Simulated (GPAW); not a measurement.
# Bands by layer and vacuum level of trilayer ABC graphene, part 4 of 5

How far below the vacuum do the levels of trilayer ABC graphene lie, and where along the normal do they sit?

What experiments report for this system:
- Work function, 3 ML region: 4.45 eV (threshold X-PEEM, erfc fit, Schottky corrected; furnace (CCS) grown on 6H-SiC(000-1), 3 ML region; local micron-scale region on SiC; graphene electron-doped by interface charge transfer; Schottky-corrected threshold). “Microscopic correlation between chemical and electronic states in epitaxial graphene on SiC(000-1)”, 2011, arxiv:1104.1359.

GPAW 26.7.0; DFT, PBEsol, PAW datasets of GPAW, plane waves, scalar-relativistic.

So far, work function, upper face (eV): step 3 (relaxing the atoms) 4.33; step 4 (layer-resolved bands, DOS and potential) 4.33. Also gap on the k-mesh (eV): step 2 (the crystal that the slab is cut from) 0.765.

## Step 5: Constant-energy maps

Analysers record intensity over the zone at fixed energy, so the same weights are taken on a square grid of wave vectors.

run.py

```python
import json
import numpy as np
from ase import Atoms
from ase.parallel import paropen
from gpaw import GPAW, PW, FermiDirac, Mixer, MixerDif, setup_paths

setup_paths.insert(0, '.')
atoms = Atoms(['C', 'C', 'C', 'C', 'C', 'C'],
              cell=[[2.456057, 0.0, 0.0], [-1.228029, 2.127008, 0.0], [0.0, 0.0, 21.747575]],
              scaled_positions=[[-0.0, -0.0, 0.653956], [0.333333, 0.666667, 0.653922], [0.333333, 0.666667, 0.500036], [0.666667, 0.333333, 0.499964], [0.666667, 0.333333, 0.346078], [0.0, 0.0, 0.346044]],
              pbc=(True, True, True))
params = dict(mode=PW(500),
              xc='PBEsol',
              kpts={'size': (18, 18, 1), 'gamma': True},
              occupations=FermiDirac(0.05),
              nbands=-8,
              maxiter=200,
              txt='gs.txt',
              mixer=Mixer(0.05, 8, 80))
atoms.calc = calc = GPAW(**params)
atoms.get_potential_energy()
ef = calc.get_fermi_level()
nk, ns = len(calc.get_ibz_k_points()), calc.get_number_of_spins()
out = dict(free=atoms.get_potential_energy(force_consistent=True), ef=ef, nel=calc.get_number_of_electrons(), cell=atoms.cell[:], frac=atoms.get_scaled_positions(wrap=False),
           eig=[[calc.get_eigenvalues(k, s) for k in range(nk)] for s in range(ns)], forces=atoms.get_forces(apply_constraint=False))
out['v'] = calc.get_electrostatic_potential().mean(axis=(0, 1))
kpts = [[0.284274, -0.261974, 0.0], [0.343918, -0.291796, 0.0], [0.403562, -0.321618, 0.0], [0.463205, -0.35144, 0.0], ..., [0.0, 0.0, 0.0]]  # list cut here
bands = calc.fixed_density(kpts=kpts, symmetry='off', txt='bands.txt', convergence={'bands': -2})
out['band_e'] = [[bands.get_eigenvalues(k, s) for k in range(len(kpts))] for s in range(ns)]
bands.write('bands.gpw', mode='all')
with paropen('out.json', 'w') as f:
    json.dump(out, f, default=lambda a: a.tolist())
```

Command:

```bash
gpaw-setup -f PBEsol C > setup.log
OMP_NUM_THREADS=1 mpirun -n 4 gpaw python run.py > run.log
```

Numbers of over 12 decimals in the logs are rounded to 6 here.

Output:

```text
__  _  _
 | _ |_)|_||  |
 |__||  | ||/\| - 26.7.0

units:  Angstrom and eV
cores:  4
OpenMP: True

Versions:

Paths:

Git-hashes:

OMP_NUM_THREADS: 1

Environment variables:
  GPAW_CPUPY:          False
  GPAW_DEBUG:          False
  GPAW_MPI_BACKEND:    cgpaw
  GPAW_MPI_OPTIONS:    None
  GPAW_NO_C_EXTENSION: False
  GPAW_NO_GPU_MPI:     False
  GPAW_TRACE:          False
  GPAW_USE_GPUS:       False

Input parameters:
  mode=PW(ecut=500.0),
  kpts=MonkhorstPack(size=(18, 18, 1), gamma=True),
  maxiter=200,
  mixer=Pulay(name='pulay', nmaxold=8, beta=0.05, weight=80, sigma=0.015, g_ss=None),
  nbands=-8,
  occupations=Occupations(name='fermi-dirac', width=0.05, fixmagmom=False),
  xc=XC(name='PBEsol')

Diagonalizing LCAO Hamiltonian
Converting LCAO to pw mode

       CC

        C  C

       C   C

Atoms  # Å, Bohr magnetons
|   | symbol |         x |        y |         z |    initial magnetic moments |
|---|--------|-----------|----------|-----------|-----------------------------|
| 0 |      C |  0.000000 | 0.000000 | 14.221957 | ( 0.0000,  0.0000,  0.0000) |
| 1 |      C | -0.000002 | 1.418006 | 14.221218 | ( 0.0000,  0.0000,  0.0000) |
| 2 |      C | -0.000002 | 1.418006 | 10.874570 | ( 0.0000,  0.0000,  0.0000) |
| 3 |      C |  1.228030 | 0.709002 | 10.873005 | ( 0.0000,  0.0000,  0.0000) |
| 4 |      C |  1.228030 | 0.709002 |  7.526357 | ( 0.0000,  0.0000,  0.0000) |
| 5 |      C |  0.000000 | 0.000000 |  7.525618 | ( 0.0000,  0.0000,  0.0000) |

Unit cell  # Å
| periodic |         x |        y |         z |   lengths |     angles |
|----------|-----------|----------|-----------|-----------|------------|
|      yes |  2.456057 | 0.000000 |  0.000000 |  2.456057 |  90.000000 |
|      yes | -1.228029 | 2.127008 |  0.000000 |  2.456057 |  90.000000 |
|      yes |  0.000000 | 0.000000 | 21.747575 | 21.747575 | 120.000007 |

Number of symmetries: 2
Symmetry operations  # r_c * U_cc + t_c -> r_c
|   | kind |            matrix            |
|---|------|------------------------------|
| 0 |  E   |  1, 0, 0,  0, 1, 0,  0, 0, 1 |
| 1 |  i   | -1, 0, 0,  0,-1, 0,  0, 0,-1 |

BZ-sampling:
  Number of BZ points: 324
  Number of IBZ points: 164

  Monkhorst-Pack size: [18, 18, 1]
  Monkhorst-Pack shift: [0.027778, 0.027778, 0.0]

K-points  # in reciprocal-cell coordinates
|     |                                coordinates |     weight |
|-----|--------------------------------------------|------------|
|   0 | ( -0.00000000,  -0.00000000,   0.00000000) | 0.00308642 |
|   1 | ( -0.00000000,   0.05555556,   0.00000000) | 0.00617284 |
|   2 | ( -0.00000000,   0.11111111,   0.00000000) | 0.00617284 |
|   3 | ( -0.00000000,   0.16666667,   0.00000000) | 0.00617284 |
|   4 | ( -0.00000000,   0.22222222,   0.00000000) | 0.00617284 |
|   5 | ( -0.00000000,   0.27777778,   0.00000000) | 0.00617284 |
|   6 | ( -0.00000000,   0.33333333,   0.00000000) | 0.00617284 |
|   7 | ( -0.00000000,   0.38888889,   0.00000000) | 0.00617284 |
|   8 | ( -0.00000000,   0.44444444,   0.00000000) | 0.00617284 |
|   9 | ( -0.00000000,   0.50000000,   0.00000000) | 0.00308642 |
| ... |                                            |            |
| 163 | (  0.50000000,   0.50000000,   0.00000000) | 0.00308642 |

Plane wave coefficients: 2938
Cutoff: 500.0 eV

Spin-components: 1 (collinear spins)
Bands:           20
Projectors:      30
Spin-degeneracy: 2
Datatype:        complex128

  Storage: CPU
  Wave functions: 153_084_160 bytes (38_271_040 per core)
  Projectors: 153_084_160 bytes (38_271_040 per core)

Parallelization:
  kpt:    4
  domain: 1
  band:   1

Density:
  Valence electrons: 24.0
  Components: 1
  Grid points: [ 14  14 120]
  Charge: 0.0  # |e|

Potential:
  Grid points: [ 14  14 120]

species:
  C:
    name:    Carbon
    Z:       6.0
    valence: 4
    core:    2
    charge:  0.0  # [|e|]
    compensation charges:
      type: gauss
      rc: 0.20  # [Å]
      lmax: 2
    cutoffs:
      filter: 1.14  # [Å]
      core: 1.14  # [Å]
    projectors
    | kind |    occ | energy [eV] | rcut [Å] |
    |------|--------|-------------|----------|
    |   2s |  2.000 |     -13.648 |    0.635 |
    |   2p |  2.000 |      -5.232 |    0.635 |
    |    s |        |      13.563 |    0.635 |
    |    p |        |      21.979 |    0.635 |
    |    d |        |       0.000 |    0.635 |

    Using partial waves for C as LCAO basis

Reference energy: -6137.771792  # eV

eigensolver:
  PPCG
  Converge bands: occupied
  niter=2

density mixing:
  Pulay-Mixer
  Linear mixing parameters: 0.05
  Old densities: 8
  Fourier metric: weight=80, sigma=0.015

occupation numbers:
  Fermi-Dirac:
    width: 0.0500  # eV

poisson solver:
  ecut: 4000.0  # eV

xc functional:
  name: PBEsol with 2 nearest neighbor stencil

Initialization done in: 1.741 s

convergence criteria:
- Maximum [total energy] change in last 3 cyles: 0.0005 eV / valence electron
- Maximum integral of absolute [dens]ity change: 0.0001 electrons / valence electron
- Maximum integral of absolute [eigenst]ate change: 4e-08 eV^2 / valence electron
maximum number of iterations: 200

SCF iterations
|iter     |     time |      energy | eigst |  dens |
|---------|----------|-------------|-------|-------|
|iter:   1|       0s |  -60.892431 | +0.61 |       |
|iter:   2|       3s |  -60.526134 | -1.03 | -0.75 |
|iter:   3|       6s |  -57.870264 | -0.71 | -0.78 |
|iter:   4|       8s |  -57.767206 | -2.14 | -1.51 |
|iter:   5|      11s |  -57.788350 | -2.93 | -1.55 |
|iter:   6|      14s |  -57.789002 | -3.34 | -2.00 |
|iter:   7|      17s |  -57.787655c| -3.86 | -2.28 |
|iter:   8|      20s |  -57.787658c| -5.29 | -3.15 |
|iter:   9|      23s |  -57.787713c| -5.54 | -3.21 |
|iter:  10|      26s |  -57.787710c| -6.78 | -3.44 |
|iter:  11|      29s |  -57.787713c| -6.56 | -3.50 |
|iter:  12|      31s |  -57.787712c| -7.45c| -4.10c|

Converged in 12 steps
SCF loop duration: 34.515 s (2.876 s/step)
Energy contributions relative to reference atoms: (reference = -6137.771792)

Energy contributions:
  Kinetic:          57.058782
  Coulomb:         -57.754460
  Zero:              0.058094
  External:          0.000000
  Xc:              -57.149694
  Entropy:          -0.000869
  Spinorbit:         0.000000
  ----------------------------
  Free energy:     -57.788147
  Extrapolated:    -57.787712

dipole moment: (-4.857361, -8.413201, 0.000031)  # |e|*Ang

Fermi level: 0.541
Eigenvalues  # (at kpt = [-0.000, -0.000, 0.000])
| band index |      eig [eV] | occ [0-2] |
|------------|---------------|-----------|
|          0 |       -19.137 |     2.000 |
|        ... |               |           |
|          4 |        -7.193 |     2.000 |
|          5 |        -6.440 |     2.000 |
|          6 |        -2.452 |     2.000 |
|          7 |        -2.452 |     2.000 |
|          8 |        -2.445 |     2.000 |
|          9 |        -2.445 |     2.000 |
|         10 |        -2.437 |     2.000 |
|         11 |        -2.437 |     2.000 |
|         12 |         4.072 |     0.000 |
|         13 |         4.354 |     0.000 |
|         14 |         5.081 |     0.000 |
|         15 |         6.212 |     0.000 |
|         16 |         6.460 |     0.000 |
|         17 |         8.614 |     0.000 |
|         18 |         8.719 |     0.000 |
|         19 |         8.912 |     0.000 |

Gap: 0.019 eV
Transition (v -> c):
  (s=0, k=114, n=11, [0.33, 0.33, 0.00]) -> (s=0, k=114, n=12, [0.33, 0.33, 0.00])
No difference between direct/indirect transitions

Forces  # eV/Ang
|        x |        y |        z |
|----------|----------|----------|
| -0.00007 |  0.00009 |  0.02181 |  # C    0
|  0.00005 | -0.00008 |  0.02922 |  # C    1
|  0.00015 | -0.00003 | -0.00800 |  # C    2
| -0.00015 |  0.00003 |  0.00800 |  # C    3
| -0.00005 |  0.00008 | -0.02922 |  # C    4
|  0.00007 | -0.00009 | -0.02181 |  # C    5

Force computation time: 0.349  # s

timing:  # [seconds]
  Total:  270.669  # ━━━━━━━━━━━━━━━━━━━━━━━━━━━━━━━━━━━━━━━━━━━━━━━━━━━━━━━━
  Init:     1.414  # ╸
  SCF:     34.515  # ━━━━━━━
  Forces:   0.349  #

Max RSS: 336.688  # MiB
```

The job ended after 4.5 min (4 MPI ranks of Arm Neoverse V2, shared host; 18 min of CPU time).

A(k, E = +0.00 eV), top over kx and ky. Zero: Fermi level; centre [0, 0, 0]; axes [1, 0, 0], [0, 1, 0].

Values in eV⁻¹, 12 rows by 16 columns, each cell a mean:
```
0.00 0.00 0.01 0.04 0.06 0.01 0.00 0.00 0.00 0.00 0.01 0.06 0.04 0.01 0.00 0.00
0.00 0.00 0.01 0.10 0.31 0.07 0.02 0.01 0.01 0.02 0.07 0.31 0.10 0.01 0.00 0.00
0.00 0.00 0.01 0.02 0.02 0.01 0.00 0.00 0.00 0.00 0.01 0.02 0.02 0.01 0.00 0.00
0.00 0.00 0.01 0.01 0.00 0.00 0.00 0.00 0.00 0.00 0.00 0.00 0.01 0.01 0.00 0.00
0.01 0.02 0.01 0.00 0.00 0.00 0.00 0.00 0.00 0.00 0.00 0.00 0.00 0.01 0.02 0.01
0.27 0.21 0.01 0.00 0.00 0.00 0.00 0.00 0.00 0.00 0.00 0.00 0.00 0.01 0.21 0.27
0.27 0.21 0.01 0.00 0.00 0.00 0.00 0.00 0.00 0.00 0.00 0.00 0.00 0.01 0.21 0.27
0.01 0.02 0.01 0.00 0.00 0.00 0.00 0.00 0.00 0.00 0.00 0.00 0.00 0.01 0.02 0.01
0.00 0.00 0.01 0.01 0.00 0.00 0.00 0.00 0.00 0.00 0.00 0.00 0.01 0.01 0.00 0.00
0.00 0.00 0.01 0.02 0.02 0.01 0.00 0.00 0.00 0.00 0.01 0.02 0.02 0.01 0.00 0.00
0.00 0.00 0.01 0.10 0.31 0.07 0.02 0.01 0.01 0.02 0.07 0.31 0.10 0.01 0.00 0.00
0.00 0.00 0.01 0.04 0.06 0.01 0.00 0.00 0.00 0.00 0.01 0.06 0.04 0.01 0.00 0.00
```
Columns: kx (Å⁻¹) from -1.83 to 1.83; rows upwards: ky (Å⁻¹) from -1.83 to 1.83.

A(k, E = -0.50 eV), top over kx and ky. Zero: Fermi level; centre [0, 0, 0]; axes [1, 0, 0], [0, 1, 0].

Ten even steps from '_' (0.00 eV⁻¹) to '@' (1.30 eV⁻¹):
```
__________________________________________________
____________..______________________..____________
____________@@##__________________##@@____________
____________##**__________________**##____________
__________________________________________________
__________________________________________________
__________________________________________________
__________________________________________________
__________________________________________________
__________________________________________________
__________________________________________________
..++..______________________________________..++..
####::______________________________________::####
..++..______________________________________..++..
__________________________________________________
__________________________________________________
__________________________________________________
__________________________________________________
__________________________________________________
__________________________________________________
__________________________________________________
____________##**__________________**##____________
____________@@##__________________##@@____________
____________..______________________..____________
__________________________________________________
```
Columns: kx (Å⁻¹) from -1.83 to 1.83; rows upwards: ky (Å⁻¹) from -1.83 to 1.83.

Levels are drawn here with a half width of 0.15 eV, so heights of A(k,E) don't compare between steps with other widths.

In the map at +0.00 eV the intensity peaks 1.68 Å⁻¹ from the map's centre (the map runs past the first zone), and 0 % of the points pass 30 % of that peak; the grid step of 0.15 Å⁻¹ is coarse against sharp contours.

(Part 4 of 5 ends here.)

[Logs are printed without paths, hosts, clocks, repeated set-up lines and the standing remarks that a program may print on its own settings, such as how far it seeks lower states.]

[Hosts, paths, dates, database ids (printed as entryN), source tags and the programs' standing remarks are cut or masked in the printed files.]

[Maps of the electrostatic potential energy from the unnamed code leave out the sawtooth potential of an applied field or a dipole correction, so their vacuum need not be flat; work functions include it.]
